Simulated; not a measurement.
## Magnetic state of BaCoS2 from several starts

Wanted: the moments of BaCoS2 and the energy of each order that was tried.

Method: PBEsol with U = 3.5 eV on Co d; plane-wave spin-polarised DFT, collinear, default PAW files, self-consistent single point.

This is a report of a sequence of runs, with most program output left out.

In doubt: warnings of the run leave room for a lower electronic state (steps 5, 6), so energies may not be the lowest and differences between runs may mislead; couplings from runs with rigid moments are approximate, which bears on exchange couplings and what follows from them.

## Step 1: Set-up

The structure is orthorhombic, space group Cmme (No. 67). The conventional cell has a = 6.441 Å, b = 6.493 Å, c = 8.941 Å, α = 90.00°, β = 90.00°, γ = 90.00°. Nearest to Ba lie 9 S at 3.12 to 3.54 Å and 1 Co at 3.53 Å. Nearest to Co lie 5 S at 2.29 to 2.43 Å. Nearest to S lie 1 Co at 2.29 Å and 5 Ba at 3.12 to 3.27 Å. Nearest to S lie 4 Co at 2.43 Å and 4 Ba at 3.54 Å. Farther neighbours and most contacts between anions are not listed.

This is not the lowest state: the start «ferro ++» had converged 38 meV an atom lower before its run was cut in a later stage, so the results are those of an excited state.

## Step 2: Order 1, typed as ferro ++

The first start has every moment pointing the same way.

input.yaml

```yaml
crystal:
  lattice:
    - [3.22065, -3.2463, 0.0]
    - [3.22065, 3.2463, 0.0]
    - [0.0, 0.0, 8.9406]
  atoms:
    - { symbol: Ba, position: [0.75, 0.25, 0.1981] }
    - { symbol: Ba, position: [0.25, 0.75, 0.8019] }
    - { symbol: Co, position: [0.75, 0.25, 0.5932], spin: 3.0 }
    - { symbol: Co, position: [0.25, 0.75, 0.4068], spin: 3.0 }
    - { symbol: S, position: [0.75, 0.25, 0.8496] }
    - { symbol: S, position: [0.25, 0.75, 0.1504] }
    - { symbol: S, position: [0.75, 0.75, 0.5] }
    - { symbol: S, position: [0.25, 0.25, 0.5] }
magnetization:
  spin_polarized: true
kpoints:
  mp_grid: { grid: [8, 8, 4] }
hamiltonian:
  xc: pbesol
  hubbard:
    sites: [{ species: Co, l: d, u_eff: 3.5 }]
    projectors: ortho-atomic
scf:
  occupations: { method: fermi_dirac, width: 0.05 }
checkpoint:
  write: ground.run
  compress: false
  write_wavefunctions: false
  write_every: 100000
```

Started as:

```sh
> dft run input.yaml --threads 4 --pin off --max-ram 8192MiB --backend cpu --events-out ev --progress --plain --runs-dir out
```

Wall time 8.3 min (4 threads of Arm Neoverse V2, shared host); peak memory 3.9 GiB.

The run was cut off at its time limit.

## Step 3: Run 2 (antiferro +−)

Now an order with opposed moments, at the same cutoff and smearing.

input.yaml, as its differences from that of step 2:

```diff
@@ -9,3 +9,3 @@
     - { symbol: Co, position: [0.75, 0.25, 0.5932], spin: 3.0 }
-    - { symbol: Co, position: [0.25, 0.75, 0.4068], spin: 3.0 }
+    - { symbol: Co, position: [0.25, 0.75, 0.4068], spin: -3.0 }
     - { symbol: S, position: [0.75, 0.25, 0.8496] }
@@ -30 +30,6 @@
   write_every: 100000
+output:
+  write_density: true
+  write_potential: true
+  elf: true
+  volumetric_format: npy
```

The job ended after 5 min (4 threads; peak memory 3.8 GiB).

The run was cut off at the time limit after its SCF loop had closed; no result of it is taken.

The program's message: “Error: SIGTERM received: cancelled ahead of the end of the searches for a lower state and the checks behind the self-consistent cycle: the result that stood is reported, with what was made of it, and …”

## Step 4: Start 3: antiferro q=(1/2,1/2,0) +−−+

Wavevectors q are in fractions of the reciprocal vectors of the first cell as typed.

This order needs a doubled cell of 16 atoms.

input.yaml, the sections that differ from step 3:

```yaml
crystal:
  lattice:
    - [6.4413, -6.4926, 0.0]
    - [6.4413, 0.0, 0.0]
    - [0.0, 0.0, 8.9406]
  atoms:
    - { symbol: Ba, position: [0.25, 0.25, 0.1981] }
    - { symbol: Ba, position: [0.75, 0.25, 0.1981] }
    - { symbol: Ba, position: [0.75, 0.75, 0.8019] }
    - { symbol: Ba, position: [0.25, 0.75, 0.8019] }
    - { symbol: Co, position: [0.25, 0.25, 0.5932], spin: 3.0 }
    - { symbol: Co, position: [0.75, 0.25, 0.5932], spin: -3.0 }
    - { symbol: Co, position: [0.75, 0.75, 0.4068], spin: -3.0 }
    - { symbol: Co, position: [0.25, 0.75, 0.4068], spin: 3.0 }
    - { symbol: S, position: [0.25, 0.25, 0.8496] }
    - { symbol: S, position: [0.75, 0.25, 0.8496] }
    - { symbol: S, position: [0.75, 0.75, 0.1504] }
    - { symbol: S, position: [0.25, 0.75, 0.1504] }
    - { symbol: S, position: [0.0, 0.75, 0.5] }
    - { symbol: S, position: [0.5, 0.75, 0.5] }
    - { symbol: S, position: [0.0, 0.25, 0.5] }
    - { symbol: S, position: [0.5, 0.25, 0.5] }
kpoints:
  mp_grid: { grid: [4, 8, 4] }
# magnetization, hamiltonian, scf, checkpoint: as in step 3
# output: removed
```

It took 2.9 min on 4 threads; peak memory 4.2 GiB.

Site moment by atom:

| atom | site moment (μB) |
| --- | --- |
| Ba1 | 0.00 |
| Ba2 | 0.00 |
| Ba3 | 0.00 |
| Ba4 | 0.00 |
| Co5 | 2.26 |
| Co6 | -2.26 |
| Co7 | -2.26 |
| Co8 | 2.26 |
| S9 | 0.01 |
| S10 | -0.01 |
| S11 | -0.01 |
| S12 | 0.01 |
| S13 | 0.00 |
| S14 | 0.00 |
| S15 | 0.00 |
| S16 | 0.00 |

The run ends antiferromagnetic, with moments up to 2.26 μB.

## Step 5: Start 4: antiferro q=(0,1/2,0) +−+−

The density is converged from the given moments; the state reached depends on that start.

The shells start from the occupation matrices of the lowest run so far, in the hope that the orders share one orbital state.

The cell is doubled to 16 atoms to hold this order.

This run holds the same structure in another cell (a 9.146 → 4.573 Å, b 6.441 → 9.146 Å, γ 45.2 → 90.5°).

input.yaml

```yaml
crystal:
  lattice:
    - [3.22065, -3.2463, 0.0]
    - [6.4413, 6.4926, 0.0]
    - [0.0, 0.0, 8.9406]
  atoms:
    - { symbol: Ba, position: [0.75, 0.125, 0.1981] }
    - { symbol: Ba, position: [0.75, 0.625, 0.1981] }
    - { symbol: Ba, position: [0.25, 0.375, 0.8019] }
    - { symbol: Ba, position: [0.25, 0.875, 0.8019] }
    - { symbol: Co, position: [0.75, 0.125, 0.5932], spin: 3.0 }
    - { symbol: Co, position: [0.75, 0.625, 0.5932], spin: -3.0 }
    - { symbol: Co, position: [0.25, 0.375, 0.4068], spin: 3.0 }
    - { symbol: Co, position: [0.25, 0.875, 0.4068], spin: -3.0 }
    - { symbol: S, position: [0.75, 0.125, 0.8496] }
    - { symbol: S, position: [0.75, 0.625, 0.8496] }
    - { symbol: S, position: [0.25, 0.375, 0.1504] }
    - { symbol: S, position: [0.25, 0.875, 0.1504] }
    - { symbol: S, position: [0.75, 0.375, 0.5] }
    - { symbol: S, position: [0.75, 0.875, 0.5] }
    - { symbol: S, position: [0.25, 0.125, 0.5] }
    - { symbol: S, position: [0.25, 0.625, 0.5] }
magnetization:
  spin_polarized: true
kpoints:
  mp_grid: { grid: [8, 4, 4] }
hamiltonian:
  xc: pbesol
  hubbard:
    occupation_matrices:
      a2_more:
        matrix:
          - [0.9807, 0.0, 0.0, 0.0005, 0.0]
          - [0.0, 0.9845, 0.0, 0.0, 0.0]
          - [0.0, 0.0, 0.9849, 0.0, 0.0]
          - [0.0005, 0.0, 0.0, 0.9953, 0.0]
          - [0.0, 0.0, 0.0, 0.0, 0.9845]
      a2_less:
        matrix:
          - [0.1669, 0.0, 0.0, -0.0066, 0.0]
          - [0.0, 0.9735, 0.0, 0.0, 0.0]
          - [0.0, 0.0, 0.9719, 0.0, 0.0]
          - [-0.0066, 0.0, 0.0, 0.0542, 0.0]
          - [0.0, 0.0, 0.0, 0.0, 0.4296]
      a3_more:
        matrix:
          - [0.9807, 0.0, 0.0, 0.0005, 0.0]
          - [0.0, 0.9845, 0.0, 0.0, 0.0]
          - [0.0, 0.0, 0.9849, 0.0, 0.0]
          - [0.0005, 0.0, 0.0, 0.9953, 0.0]
          - [0.0, 0.0, 0.0, 0.0, 0.9845]
      a3_less:
        matrix:
          - [0.1669, 0.0, 0.0, -0.0066, 0.0]
          - [0.0, 0.9735, 0.0, 0.0, 0.0]
          - [0.0, 0.0, 0.9719, 0.0, 0.0]
          - [-0.0066, 0.0, 0.0, 0.0542, 0.0]
          - [0.0, 0.0, 0.0, 0.0, 0.4296]
    sites:
      - { site: 4, l: d, u_eff: 3.5, starting_ns: [{ spin: up, occupation_matrix: a2_more }, { spin: down, occupation_matrix: a2_less }] }
      - { site: 5, l: d, u_eff: 3.5, starting_ns: [{ spin: up, occupation_matrix: a2_less }, { spin: down, occupation_matrix: a2_more }] }
      - { site: 6, l: d, u_eff: 3.5, starting_ns: [{ spin: up, occupation_matrix: a3_more }, { spin: down, occupation_matrix: a3_less }] }
      - { site: 7, l: d, u_eff: 3.5, starting_ns: [{ spin: up, occupation_matrix: a3_less }, { spin: down, occupation_matrix: a3_more }] }
    projectors: ortho-atomic
scf:
  occupations: { method: fermi_dirac, width: 0.05 }
  lower_state_search: "off"
checkpoint:
  write: ground.run
  compress: false
  write_wavefunctions: false
  write_every: 100000
```

Elapsed: 2.4 min, on 4 threads; peak memory 3.8 GiB; 9.6 min of CPU time.

The run ends antiferromagnetic, with moments up to 2.28 μB.

## Step 6: Run 5 (antiferro q=(1/2,1/2,0) +−−+)

A self-consistent run from these starting moments shows which magnetic state they lead to.

The same order again, its shells started from the orbital state of the lowest run.

input.yaml

```yaml
crystal:
  lattice:
    - [6.4413, -6.4926, 0.0]
    - [6.4413, 0.0, 0.0]
    - [0.0, 0.0, 8.9406]
  atoms:
    - { symbol: Ba, position: [0.25, 0.25, 0.1981] }
    - { symbol: Ba, position: [0.75, 0.25, 0.1981] }
    - { symbol: Ba, position: [0.75, 0.75, 0.8019] }
    - { symbol: Ba, position: [0.25, 0.75, 0.8019] }
    - { symbol: Co, position: [0.25, 0.25, 0.5932], spin: 3.0 }
    - { symbol: Co, position: [0.75, 0.25, 0.5932], spin: -3.0 }
    - { symbol: Co, position: [0.75, 0.75, 0.4068], spin: -3.0 }
    - { symbol: Co, position: [0.25, 0.75, 0.4068], spin: 3.0 }
    - { symbol: S, position: [0.25, 0.25, 0.8496] }
    - { symbol: S, position: [0.75, 0.25, 0.8496] }
    - { symbol: S, position: [0.75, 0.75, 0.1504] }
    - { symbol: S, position: [0.25, 0.75, 0.1504] }
    - { symbol: S, position: [0.0, 0.75, 0.5] }
    - { symbol: S, position: [0.5, 0.75, 0.5] }
    - { symbol: S, position: [0.0, 0.25, 0.5] }
    - { symbol: S, position: [0.5, 0.25, 0.5] }
magnetization:
  spin_polarized: true
kpoints:
  mp_grid: { grid: [4, 8, 4] }
hamiltonian:
  xc: pbesol
  hubbard:
    occupation_matrices:
      a2_more:
        matrix:
          - [0.9821, -0.0004, -0.0004, 0.0, -0.0002]
          - [-0.0004, 0.9862, -0.0011, -0.0001, 0.0005]
          - [-0.0004, -0.0011, 0.9862, 0.0001, 0.0005]
          - [0.0, -0.0001, 0.0001, 0.9954, 0.0]
          - [-0.0002, 0.0005, 0.0005, 0.0, 0.9853]
      a2_less:
        matrix:
          - [0.1704, 0.0378, 0.0373, 0.0009, 0.0113]
          - [0.0378, 0.9655, 0.0024, -0.0275, -0.0234]
          - [0.0373, 0.0024, 0.9654, 0.0279, -0.0245]
          - [0.0009, -0.0275, 0.0279, 0.0578, 0.0001]
          - [0.0113, -0.0234, -0.0245, 0.0001, 0.4312]
      a3_more:
        matrix:
          - [0.9821, -0.0004, -0.0004, 0.0, -0.0002]
          - [-0.0004, 0.9862, -0.0011, -0.0001, 0.0005]
          - [-0.0004, -0.0011, 0.9862, 0.0001, 0.0005]
          - [0.0, -0.0001, 0.0001, 0.9954, 0.0]
          - [-0.0002, 0.0005, 0.0005, 0.0, 0.9853]
      a3_less:
        matrix:
          - [0.1704, 0.0378, 0.0373, 0.0009, 0.0113]
          - [0.0378, 0.9655, 0.0024, -0.0275, -0.0234]
          - [0.0373, 0.0024, 0.9654, 0.0279, -0.0245]
          - [0.0009, -0.0275, 0.0279, 0.0578, 0.0001]
          - [0.0113, -0.0234, -0.0245, 0.0001, 0.4312]
    sites:
      - { site: 4, l: d, u_eff: 3.5, starting_ns: [{ spin: up, occupation_matrix: a2_more }, { spin: down, occupation_matrix: a2_less }] }
      - { site: 5, l: d, u_eff: 3.5, starting_ns: [{ spin: up, occupation_matrix: a2_less }, { spin: down, occupation_matrix: a2_more }] }
      - { site: 6, l: d, u_eff: 3.5, starting_ns: [{ spin: up, occupation_matrix: a3_less }, { spin: down, occupation_matrix: a3_more }] }
      - { site: 7, l: d, u_eff: 3.5, starting_ns: [{ spin: up, occupation_matrix: a3_more }, { spin: down, occupation_matrix: a3_less }] }
    projectors: ortho-atomic
scf:
  occupations: { method: fermi_dirac, width: 0.05 }
  lower_state_search: "off"
checkpoint:
  write: ground.run
  compress: false
  write_wavefunctions: false
  write_every: 100000
```

Wall time 2.7 min (4 threads); peak memory 3.8 GiB.

The run ends antiferromagnetic, with moments up to 2.26 μB.

It ends on the same state as the earlier run of this order.

## Step 7: Ranking

Lowest of the starts tried; no proof of the ground state. Ranking, by row:

| typed order | final state | order kept | energy over the lowest (meV an atom) | energy (meV a magnetic atom) | largest moment (μB) | net moment (μB a cell) | atoms |
| --- | --- | --- | --- | --- | --- | --- | --- |
| antiferro q=(0,1/2,0) +-+- | antiferromagnetic | yes | 0 | 0 | 2.282 | 0 | 16 |
| antiferro q=(1/2,1/2,0) +--+ | antiferromagnetic | yes | 0.272 | 1.088 | 2.264 | 0 | 16 |

## Step 8: What came out

| Property | Result |
| --- | --- |
| lowest of the finished runs | antiferromagnetic (typed antiferro q=(0,1/2,0) +−+−) |
| largest site moment in that state | 2.28 μB |
| net moment a cell in that state | 0 μB |
| next state | antiferromagnetic, 1.09 meV a magnetic atom higher |

In words: Of the runs that finished, the antiferromagnetic state from the start «antiferro q=(0,1/2,0) +−+−» lies lowest, with moments up to 2.28 μB, 1.1 meV a magnetic atom below the next, another antiferromagnetic state. The ranking misses a lower state: the start «ferro ++» had converged 38 meV an atom below the lowest ranked state before its run was cut in a later stage. When it was cut no result file was written. The two lowest states lie so close that the mesh, the functional or spin–orbit coupling could swap them. The moments on Co change by no more than 1 % between the orders, so they keep their size. A coupling run on the lowest state with moments reads a negative rotation (-81 meV a cell at q = (0.38, -0.50, -0.25) of its cell, a point of a coarse mesh), so another order, collinear or not, may lie lower; for orders in the ranking the self-consistent energies outweigh this reading. Not in the ranking, since the run did not finish: «ferro ++» and «antiferro +−». When it was cut, «ferro ++» had a Harris–Foulkes energy 38 meV an atom below the lowest ranked state, so the ranking may miss the ground state. When it was cut, «antiferro +−» had a Harris–Foulkes energy 45 meV an atom below the lowest ranked state, so the ranking may miss the ground state. These are free energies at a smearing of 0.05 eV; extrapolated to zero width the step to the next state is 1.89 meV a magnetic atom.

What this leaves open: Only free energies at a smearing of 0.05 eV are compared; with states at the Fermi level the differences shift at zero width. Only 2 distinct end states were reached, which is no proof of the ground state: further patterns and wavevectors are not in the ranking. This is not the lowest state: the start «ferro ++» had converged 38 meV an atom lower before its run was cut in a later stage, so the results are those of an excited state. The cell is a database entry; whether it is the phase that this substance takes at low temperature was not checked, so the results belong to this structure alone. The program's own search for lower states was off in the run that this rests on.

[Logs and program files are shortened in this print: banners, set-up blocks, solver, clock and traceback lines can be left out without a mark of their own.]

[Logs are printed without paths, hosts, clocks, repeated set-up lines and the standing remarks that a program may print on its own settings, such as how far it seeks lower states.]

[Hosts, paths, dates, database ids (printed as entryN), source tags and the programs' standing remarks are cut or masked in the printed files.]

[Where a cell is said to come from a database of computed structures, the database is the Materials Project.]
